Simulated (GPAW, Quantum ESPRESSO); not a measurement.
# O K-edge XANES of HfPbO3 (Pm-3m), part 3 of 4

Aim: the O K edge of HfPbO3 (Pm-3m) by two routes, a Lanczos recursion (XSpectra) and a sum over empty bands (GPAW), to see which features are robust.

Quantum ESPRESSO 7.5 and GPAW 26.7.0; core-hole supercells, plane-wave PAW LDA.

So far. Step 8 (Spectrum with FCH, O atom 3 (Quantum ESPRESSO)): The hole costs E(hole) − E(ground) = 522.00 eV, and the lowest empty level of the hole cell lies at 11.51 eV, which puts the zero at 533.51 eV. One term is added: -8.83 eV, since the hole is spin-paired here and a spin-polarised one costs that much less in the free atom (computed apart). The photon energy is then 524.68 eV.

### 9. Another broadening

Level of this step: X-ray absorption near-edge structure, plane-wave PAW LDA, one-electron final states by a Lanczos continued fraction (Quantum ESPRESSO).

The final state's lifetime shortens with energy, so measured features broaden above the edge; the saved Lanczos coefficients are redrawn with a width that grows.

The input, xspectra_plot.in:

```
&input_xspectra
   calculation='xanes_dipole', edge='K'
   prefix='x', outdir='tmp', xiabs=3, xe0=10.4792
   xonly_plot=.true., x_save_file='xanes.sav'
   xniter=3000, xcheck_conv=20, xerror=0.005
   xcoordcrys=.false., xepsilon(1)=1, xepsilon(2)=0, xepsilon(3)=0
/
&plot
   xnepoint=413, xemin=-10, xemax=45, terminator=.true., cut_occ_states=.true.
   gamma_mode='variable', gamma_energy(1)=4, gamma_energy(2)=25, gamma_value(1)=0.3, gamma_value(2)=2.5
/
&pseudos
   filecore='../O.wfc'
/
&cut_occ
   cut_desmooth=0.1, cut_stepl=0.05, cut_stepu=0.05, cut_ierror=1e-5
/
6 6 6 0 0 0
```

Launch:

```sh
$ OMP_NUM_THREADS=1 xspectra.x -in xspectra_plot.in > xspectra_plot.out
```

Numbers of over 12 decimals in the logs are rounded to 6 here.

The program printed:

```text
     [... banner and references ...]
Reading input_file
     -------------------------------------------------------------------------

     calculation: xanes_dipole

     xonly_plot: TRUE
        => only the spectrum plot

     main plot parameters:
        cut_occ_states: TRUE
        gamma_mode:  variable
        -> first, constant up to point ( 4.00, 0.30) [eV]
        -> then, linear up to point (25.00, 2.50) [eV]
        -> finally, constant up to xemax
        xemin [eV]: -10.00
        xemax [eV]:  45.00
        xnepoint:  413
[...]
xemin [eV]: -10.00
        xemax [eV]:  45.00
        xnepoint:  413
        energy-dependent broadening parameter:
         -> first, constant up to point ( 4.00, 0.30) [eV]
         -> then, linear up to point (25.00, 2.50) [eV]
         -> finally, constant up to xemax
        Core level energy [eV]:  -543.1
         (from electron binding energy of neutral atoms in X-ray data booklet)

     Cross-section successfully written in xanes.dat

     -------------------------------------------------------------------------
                                END JOB XSpectra
     -------------------------------------------------------------------------
[key lines of the parts left out:]
Fermi level [eV]:   9.4463
```

Elapsed: 5.6 s, on 1 MPI rank of Arm Neoverse V1, shared host; peak memory 0.05 GiB.

With a Lorentzian half width 0.3 eV up to 4 eV, rising linearly to 2.5 eV at 25 eV (counted from xe0, 1.0 eV below the zero used here), the maxima are 1.8 eV (1.84), 3.5 eV (0.97), 9.1 eV (1.89) and 16.1 eV (0.96).

### 10. Supercell with XCH, O atom 3 (Quantum ESPRESSO)

The holes are 5.9 Å apart. The excited electron is kept in the cell, where it fills the lowest empty states and screens the hole.

Changed against the first core-hole run: core hole to XCH.

The input, scf.in:

```
&control
   calculation='scf', prefix='x', pseudo_dir='../pp', outdir='tmp', tprnfor=.true.
/
&system
   ibrav=0, nat=10, ntyp=4, nbnd=55
   ecutwfc=50, ecutrho=360
   occupations='smearing', smearing='gaussian', degauss=0.003
/
&electrons
   conv_thr=1.0e-07, electron_maxstep=120
   mixing_beta=0.5
/
ATOMIC_SPECIES
Pb 1.0 Pb.lda-dn-kjpaw.UPF
Hf 1.0 Hf.lda-spn-kjpaw.UPF
O0 1.0 O.lda-n-kjpaw-1sch.UPF
O 1.0 O.lda-n-kjpaw.UPF
CELL_PARAMETERS angstrom
  4.15548100 0.00000000 4.15548100
  0.00000000 4.15548100 4.15548100
  -4.15548100 0.00000000 4.15548100
ATOMIC_POSITIONS crystal
Pb   0.00000000 0.00000000 0.00000000
Pb   0.50000000 0.00000000 0.50000000
Hf   0.25000000 0.50000000 0.75000000
Hf   0.75000000 0.50000000 0.25000000
O0   0.00000000 0.50000000 0.50000000
O    0.50000000 0.50000000 0.00000000
O    0.50000000 0.00000000 0.00000000
O    0.00000000 0.00000000 0.50000000
O    0.00000000 0.50000000 0.00000000
O    0.50000000 0.50000000 0.50000000
K_POINTS automatic
4 4 4 0 0 0
```

Launch:

```sh
$ OMP_NUM_THREADS=1 mpirun --oversubscribe --bind-to none -np 4 pw.x -nk 4 -in scf.in > scf.out
```

The program printed:

```text
     [... banner and references ...]
[banner, memory and clock lines left out]
using ibrav=0 with symmetry is DISCOURAGED, use correct ibrav instead

     G-vector sticks info

     bravais-lattice index     =            0
     lattice parameter (alat)  =      11.1054  a.u.
     unit-cell volume          =     968.4796 (a.u.)^3
     number of atoms/cell      =           10
     number of atomic types    =            4
     number of electrons       =        89.00
     number of Kohn-Sham states=           55
     kinetic-energy cutoff     =      50.0000  Ry
     charge density cutoff     =     360.0000  Ry
     scf convergence threshold =      1.0E-07
     mixing beta               =       0.5000
     number of iterations used =            8  plain     mixing
     Exchange-correlation= SLA  PZ   NOGX NOGC
                           (   1   1   0   0   0   0   0)

     celldm(1)=  11.105425  celldm(2)=   0.000000  celldm(3)=   0.000000
     celldm(4)=   0.000000  celldm(5)=   0.000000  celldm(6)=   0.000000

     crystal axes: (cart. coord. in units of alat)
               a(1) = (   0.707107   0.000000   0.707107 )
               a(2) = (   0.000000   0.707107   0.707107 )
               a(3) = (  -0.707107   0.000000   0.707107 )

     reciprocal axes: (cart. coord. in units 2 pi/alat)
               b(1) = (  0.707107 -0.707107  0.707107 )
               b(2) = (  0.000000  1.414214 -0.000000 )
               b(3) = ( -0.707107 -0.707107  0.707107 )

     PseudoPot. #1 for Pb:     Pseudo is Projector augmented-wave + core cor, Zval = 14.0

     PseudoPot. #2 for Hf:     Pseudo is Projector augmented-wave + core cor, Zval = 12.0

[...]
ethr =  1.91E-10,  avg # of iterations =  1.4

     End of self-consistent calculation

          k = 0.0000 0.0000 0.0000 (  5817 PWs)   bands (ev):

   -51.0331 -51.0311 -20.0707 -19.9049 -19.8409 -19.8409 -19.7263 -19.7263
   -10.9816  -7.3256  -6.7836  -6.4622  -6.3135  -6.3135  -5.7839  -5.7781
    -5.7753  -5.7753  -5.7412  -5.7305  -5.6671  -5.5212  -5.3491  -5.3491
     2.0607   2.9053   2.9053   3.2567   3.5943   4.7632   4.9109   5.3222
     5.7071   5.7071   6.3259   7.2443   7.2443   7.6660   8.2159   8.5554
     8.5554   8.9694   8.9694   9.2531  13.0283  13.0283  13.1726  14.5331
    14.5331  15.1173  15.6454  15.6454  15.8293  16.6275  16.6277

     [... bands of 12 further k-points ...]

     the Fermi energy is    12.3928 ev

!    total energy              =   -3308.90148029 Ry
     total all-electron energy =   -144620.921613 Ry
     estimated scf accuracy    <       0.00000006 Ry
     smearing contrib. (-TS)   =      -0.00020566 Ry
     internal energy E=F+TS    =   -3308.90127463 Ry

     The total energy is F=E-TS. E is the sum of the following terms:
     one-electron contribution =    -131.50544092 Ry
     hartree contribution      =     132.22844351 Ry
     xc contribution           =    -192.75541438 Ry
     ewald contribution        =    -518.51702397 Ry
     one-center paw contrib.   =   -2598.35183888 Ry

     convergence has been achieved in  12 iterations

     Forces acting on atoms (cartesian axes, Ry/au):

     atom    1 type  1   force =     0.00000000   -0.00000000   -0.00000000
     atom    2 type  1   force =     0.00000000    0.00000000   -0.00000000
     atom    3 type  2   force =     0.00000000   -0.00000000    0.10280201
[...]
atom    9 type  4   force =    -0.00000000    0.00000000    0.00000000
     atom   10 type  4   force =    -0.00000000    0.00000000    0.00000000

     Total force =     0.145384     Total SCF correction =     0.000025

     XML data file, charge density, pseudopotentials, collected wavefunctions
```

Run time: 53 s. Hardware: 4 MPI ranks; peak memory 0.25 GiB; 3.5 min of CPU time.

Energy with the hole: -1967667.879 eV, cores included.

### 11. Excitation energy, O atom 3 (Quantum ESPRESSO)

With the excited electron kept in the cell the system stays neutral, and the energy difference is an excitation energy by itself. In a small cell that electron takes up a good share of the lowest empty band, or all of one, which shifts the value from the true onset.

The total-energy difference is 534.22 eV. With the free-atom term of -8.83 eV for this edge, the photon energy is 525.39 eV.

### 12. Ground state of the crystal (GPAW)

The second program starts from its own ground state, on the same cell and functional.

The input, scf.py:

```python
import numpy as np
from ase import Atoms
from ase.parallel import parprint, paropen
from gpaw import GPAW, PW, FermiDirac, Mixer, MixerDif, setup_paths
from gpaw.test import gen
setup_paths.insert(0, '.')
gen('O', name='nch1s', xcname='LDA', corehole=(1, 0, 0), write_xml=True)
from gpaw.mpi import world
world.barrier()

atoms = Atoms('PbHfO3',
    cell=[[4.155481, 0, 0],
     [0, 4.155481, 0],
     [0, 0, 4.155481]],
    scaled_positions=[[0, 0, 0],
     [0.5, 0.5, 0.5],
     [0.5, 0.5, 0],
     [0.5, 0, 0.5],
     [0, 0.5, 0.5]],
    pbc=True)
atoms.calc = calc = GPAW(legacy_gpaw=True, mode=PW(500), xc='LDA', setups={2: 'nch1s'},
    kpts={'size': (6, 6, 6), 'gamma': True}, occupations=FermiDirac(0.05),
    charge=0, mixer=Mixer(0.1, 5, 50), maxiter=150,
    convergence={'density': 0.0001}, txt='scf.txt')
energy = atoms.get_potential_energy() + calc.get_reference_energy()
ef = calc.get_fermi_level()
out = dict(energy=energy, fermi=ef, forces=atoms.get_forces().tolist())
parprint(f'all-electron energy {energy:.4f} eV, Fermi level {ef:.4f} eV')
ev = np.array([[calc.get_eigenvalues(k, s) for k in range(len(calc.get_ibz_k_points()))] for s in range(calc.get_number_of_spins())])
out['homo'], out['lumo'], out['counts'] = ev[ev < ef].max(), ev[ev > ef].min(), sorted(set((ev < ef).sum((0, 2)).tolist()))
out['filled'] = (ev[:, 0] < ef).sum(1).tolist()
import json
with paropen('out.json', 'w') as f:
    json.dump(out, f)
```

Launch:

```sh
$ OMP_NUM_THREADS=1 mpirun -n 4 gpaw python scf.py
```

The program printed:

```text
Input parameters:
  convergence: {density: 0.0001}
  kpts: {gamma: True,
         size: (6, 6, 6)}
  maxiter: 150
  mixer: {backend: pulay,
          beta: 0.1,
          method: separate,
          nmaxold: 5,
          weight: 50}
  mode: {ecut: 500.0,
         name: pw}
  occupations: {fixmagmom: False,
                name: fermi-dirac,
                width: 0.05}
  setups: {2: nch1s}

Initialize ...

[...]
2s(2) :    -0.872866     1.079797
*s    :     0.127134
2p(4) :    -0.337925     0.876472
*p    :     0.662075
*d    :     0.000000
--------------------------------

Diagonalizing with gridspacing h=0.050

state   all-electron     PAW
-------------------------------
2s:      -0.872866    -0.873954
2p:      -0.337925    -0.341740
*d:                    0.050276
*f:                    0.077289
-------------------------------
all-electron energy -982738.0938 eV, Fermi level 6.9859 eV
[key lines of the parts left out:]
Converged after 16 iterations.
Dipole moment: (0.000000, 0.000000, 0.000000) |e|*Ang
Free energy:    -42.107428
Fermi level: 6.98587
```

The mesh shows a gap of 2.25 eV, so the hole is first treated in a charged cell, without the excited electron.

### 13. Spectrum without a core hole, O atom 3 (GPAW)

This cheap baseline ignores the attraction of the hole: it shows the absorber's empty states as they are in the ground state. The data set with a hole of occupation 0 only carries the core orbital.

The input, xas.py:

```python
import numpy as np
from ase import Atoms
from ase.parallel import parprint, paropen
from gpaw import GPAW, PW, FermiDirac, Mixer, MixerDif, setup_paths
from gpaw.test import gen
setup_paths.insert(0, '.')
gen('O', name='nch1s', xcname='LDA', corehole=(1, 0, 0), write_xml=True)
from gpaw.mpi import world
world.barrier()

atoms = Atoms('PbHfO3',
    cell=[[4.155481, 0, 0],
     [0, 4.155481, 0],
     [0, 0, 4.155481]],
    scaled_positions=[[0, 0, 0],
     [0.5, 0.5, 0.5],
     [0.5, 0.5, 0],
     [0.5, 0, 0.5],
     [0, 0.5, 0.5]],
    pbc=True)
atoms.calc = calc = GPAW(legacy_gpaw=True, mode=PW(500), xc='LDA', setups={2: 'nch1s'},
    kpts={'size': (6, 6, 6), 'gamma': True}, occupations=FermiDirac(0.02),
    charge=0, mixer=Mixer(0.1, 5, 50), maxiter=150,
    convergence={'density': 0.0001}, txt='scf.txt')
energy = atoms.get_potential_energy() + calc.get_reference_energy()
ef = calc.get_fermi_level()
out = dict(energy=energy, fermi=ef, forces=atoms.get_forces().tolist())
parprint(f'all-electron energy {energy:.4f} eV, Fermi level {ef:.4f} eV')
ev = np.array([[calc.get_eigenvalues(k, s) for k in range(len(calc.get_ibz_k_points()))] for s in range(calc.get_number_of_spins())])
out['homo'], out['lumo'], out['counts'] = ev[ev < ef].max(), ev[ev > ef].min(), sorted(set((ev < ef).sum((0, 2)).tolist()))
out['filled'] = (ev[:, 0] < ef).sum(1).tolist()

from ase.units import Ha
from gpaw.xas import dipole_matrix_elements
nb = int(calc.get_number_of_electrons() / 2) + 51
top, nb = nb, nb + 8 + nb // 12
nscf = calc.fixed_density(kpts={'size': (6, 6, 6), 'gamma': True}, nbands=nb,
    convergence={'bands': top, 'eigenstates': 1e-5}, maxiter=60, txt='nscf.txt')
cell = atoms.cell.array
ops = [cell.T @ U.T @ np.linalg.inv(cell.T) for U in nscf.wfs.kd.symmetry.op_scc]
filled = [22]  # bands filled in the ground state, by spin
E = np.arange(-25, 34, 0.1)
fwhm = np.interp(E, [4, 25], [0.9, 3.5])
Y, X, zero, highest = 0, 0, 1e9, 1e9
for spin in range(nscf.get_number_of_spins()):
    wfs = nscf.wfs
    A = dipole_matrix_elements(wfs.setups[2])
    eps = np.zeros((wfs.kd.nibzkpts, nb))
    d = np.zeros((3, A.shape[1], wfs.kd.nibzkpts, nb), complex)
    for kpt in wfs.kpt_u:
        if kpt.s == spin and 2 in kpt.P_ani:
            eps[kpt.k] = kpt.eps_n * Ha
            d[:, :, kpt.k] = (kpt.weight * wfs.nspins / 2) ** 0.5 * np.inner(A, kpt.P_ani[2])
    world.sum(eps)
    world.sum(d)
    T = np.einsum('amkn,bmkn->abkn', d, d.conj()).real
    T = sum(np.einsum('ai,ijkn,bj->abkn', R, T, R) for R in ops) / len(ops)
    empty = np.ones_like(eps, bool) & (np.arange(nb) >= filled[spin])
    zero, highest = min(zero, eps[empty].min()), min(highest, eps[:, top - 1].min())
    lines = [(eps, T, empty)] if spin == 0 else lines + [(eps, T, empty)]
for eps, T, empty in lines:
    f = np.einsum('aakn->akn', T).reshape(3, -1)
    x = eps.ravel() - zero
    w = np.interp(x, E, fwhm) / 2.35482
    g = np.exp(-0.5 * ((E[:, None] - x) / w) ** 2) / (w * (2 * np.pi) ** 0.5)
    Y = Y + (f * empty.ravel()) @ g.T
    X = X + (f * ~empty.ravel()) @ g.T
out.update(E=E.round(2).tolist(), xas=Y.tolist(), xes=X.tolist(), zero=zero, valid=highest - zero, nk=len(eps), nb=nb)
for i in range(0, len(E), 10):
    parprint(f'{E[i]:7.2f}', *(f'{v:10.3e}' for v in Y[:, i]))
import json
with paropen('out.json', 'w') as f:
    json.dump(out, f)
```

Launch:

```sh
$ OMP_NUM_THREADS=1 mpirun -n 4 gpaw python xas.py
```

The program printed:

```text
Input parameters:
  convergence: {density: 0.0001}
  kpts: {gamma: True,
         size: (6, 6, 6)}
  maxiter: 150
  mixer: {backend: pulay,
          beta: 0.1,
          method: separate,
          nmaxold: 5,
          weight: 50}
  mode: {ecut: 500.0,
         name: pw}
  occupations: {fixmagmom: False,
                name: fermi-dirac,
                width: 0.02}
  setups: {2: nch1s}

Initialize ...

[...]
*p    :     0.662075
*d    :     0.000000
--------------------------------

Diagonalizing with gridspacing h=0.050

state   all-electron     PAW
-------------------------------
2s:      -0.872866    -0.873954
2p:      -0.337925    -0.341740
*d:                    0.050276
*f:                    0.077289
-------------------------------
all-electron energy -982738.0938 eV, Fermi level 6.3709 eV
[...]
32.00  7.625e-05  7.625e-05  9.408e-05
  33.00  6.851e-05  6.851e-05  1.081e-04
[key lines of the parts left out:]
Converged after 16 iterations.
Dipole moment: (0.000000, 0.000000, 0.000000) |e|*Ang
Free energy:    -42.107428
Fermi level: 6.37085
```

The O K spectrum, O atom 3, no core hole (energy from the lowest empty level; intensity scaled to a mean of 1 over the first 20 eV):

```csv
E (eV),intensity
-2.0,0.00
-1.5,0.00
-1.0,0.00
-0.5,0.00
0.0,0.03
0.5,0.16
1.0,0.42
1.5,0.72
2.0,1.42
2.5,2.34
3.0,2.38
3.5,1.55
4.0,1.45
4.5,1.39
5.0,1.02
5.5,0.49
6.0,0.15
6.5,0.11
7.0,0.22
7.5,0.37
8.0,0.48
8.5,0.65
9.0,0.98
9.5,1.46
10.0,1.92
10.5,2.13
11.0,2.08
11.5,1.81
12.0,1.42
12.5,1.06
13.0,0.80
13.5,0.64
14.0,0.57
14.5,0.60
15.0,0.71
15.5,0.86
16.0,1.02
16.5,1.11
17.0,1.13
17.5,1.06
18.0,0.93
18.5,0.79
19.0,0.65
19.5,0.54
20.0,0.45
20.5,0.38
21.0,0.34
21.5,0.32
22.0,0.30
22.5,0.30
23.0,0.31
23.5,0.33
24.0,0.36
24.5,0.39
25.0,0.42
25.5,0.44
26.0,0.46
26.5,0.47
27.0,0.49
27.5,0.51
28.0,0.54
28.5,0.58
29.0,0.63
29.5,0.68
30.0,0.73
30.5,0.78
31.0,0.83
31.5,0.86
32.0,0.88
```

Main maxima below 24 eV (height): 2.8 eV (2.53), 4.1 eV (1.46), 10.6 eV (2.14) and 16.8 eV (1.13). 

The same matrix elements for filled bands give the O K emission of O atom 3 (ground-state approximation; energy from the lowest empty level, largest value 1):

```csv
E (eV),emission
-24.00,0.00
-23.25,0.00
-22.50,0.00
-21.75,0.00
-21.00,0.00
-20.25,0.00
-19.50,0.00
-18.75,0.00
-18.00,0.00
-17.25,0.00
-16.50,0.00
-15.75,0.00
-15.00,0.00
-14.25,0.00
-13.50,0.00
-12.75,0.00
-12.00,0.00
-11.25,0.00
-10.50,0.00
-9.75,0.02
-9.00,0.02
-8.25,0.00
-7.50,0.01
-6.75,0.13
-6.00,0.42
-5.25,0.48
-4.50,0.58
-3.75,0.67
-3.00,1.00
-2.25,0.37
-1.50,0.02
-0.75,0.00
0.00,0.00
0.75,0.00
1.50,0.00
2.25,0.00
3.00,0.00
```

Emission maxima: -3.0 eV (1.00).

### 14. Reference energy of the supercell (GPAW)

Total energies of two programs can't be mixed, so the cell and mesh of GPAW's hole run get a reference energy of their own.

scf.py, as its differences from that of step 12:

```diff
@@ -10,14 +10,19 @@
 
-atoms = Atoms('PbHfO3',
-    cell=[[4.155481, 0, 0],
-     [0, 4.155481, 0],
-     [0, 0, 4.155481]],
+atoms = Atoms('Pb2Hf2O6',
+    cell=[[4.155481, 0, 4.155481],
+     [0, 4.155481, 4.155481],
+     [-4.155481, 0, 4.155481]],
     scaled_positions=[[0, 0, 0],
-     [0.5, 0.5, 0.5],
+     [0.5, 0, 0.5],
+     [0.25, 0.5, 0.75],
+     [0.75, 0.5, 0.25],
+     [0, 0.5, 0.5],
      [0.5, 0.5, 0],
-     [0.5, 0, 0.5],
-     [0, 0.5, 0.5]],
+     [0.5, 0, 0],
+     [0, 0, 0.5],
+     [0, 0.5, 0],
+     [0.5, 0.5, 0.5]],
     pbc=True)
-atoms.calc = calc = GPAW(legacy_gpaw=True, mode=PW(500), xc='LDA', setups={2: 'nch1s'},
-    kpts={'size': (6, 6, 6), 'gamma': True}, occupations=FermiDirac(0.05),
+atoms.calc = calc = GPAW(legacy_gpaw=True, mode=PW(500), xc='LDA', setups={4: 'nch1s'},
+    kpts={'size': (4, 4, 4), 'gamma': True}, occupations=FermiDirac(0.02),
     charge=0, mixer=Mixer(0.1, 5, 50), maxiter=150,
```

Launch:

```sh
$ OMP_NUM_THREADS=1 mpirun -n 4 gpaw python scf.py
```

The program printed:

```text
Input parameters:
  convergence: {density: 0.0001}
  kpts: {gamma: True,
         size: (4, 4, 4)}
  maxiter: 150
  mixer: {backend: pulay,
          beta: 0.1,
          method: separate,
          nmaxold: 5,
          weight: 50}
  mode: {ecut: 500.0,
         name: pw}
  occupations: {fixmagmom: False,
                name: fermi-dirac,
                width: 0.02}
  setups: {4: nch1s}

Initialize ...

[...]
2s(2) :    -0.872866     1.079797
*s    :     0.127134
2p(4) :    -0.337925     0.876472
*p    :     0.662075
*d    :     0.000000
--------------------------------

Diagonalizing with gridspacing h=0.050

state   all-electron     PAW
-------------------------------
2s:      -0.872866    -0.873954
2p:      -0.337925    -0.341740
*d:                    0.050276
*f:                    0.077289
-------------------------------
all-electron energy -1965476.1767 eV, Fermi level 6.3909 eV
[key lines of the parts left out:]
Converged after 19 iterations.
Dipole moment: (0.000000, 0.000000, -0.000000) |e|*Ang
Free energy:    -84.204093
Fermi level: 6.39087
```

Reference energy: -1965476.177 eV with the cores included.

(Part 3 of 4 ends here.)

[Banner, clock and machine lines of the logs are left out without a mark of their own.]

[Logs are printed without paths, hosts, clocks, repeated set-up lines and the standing remarks that a program may print on its own settings, such as how far it seeks lower states.]

[Hosts, paths, dates, database ids (printed as entryN), source tags and the programs' standing remarks are cut or masked in the printed files.]

[Lists of maxima count a maximum above −3 eV only where it reaches 4 % of the highest in the window and stands out from its surroundings by 2 % of it (1.5 % where it reaches 55 %); shoulders and weaker maxima are passed over, and of the rest the first, up to two pre-edge ones and the few strongest are named.]
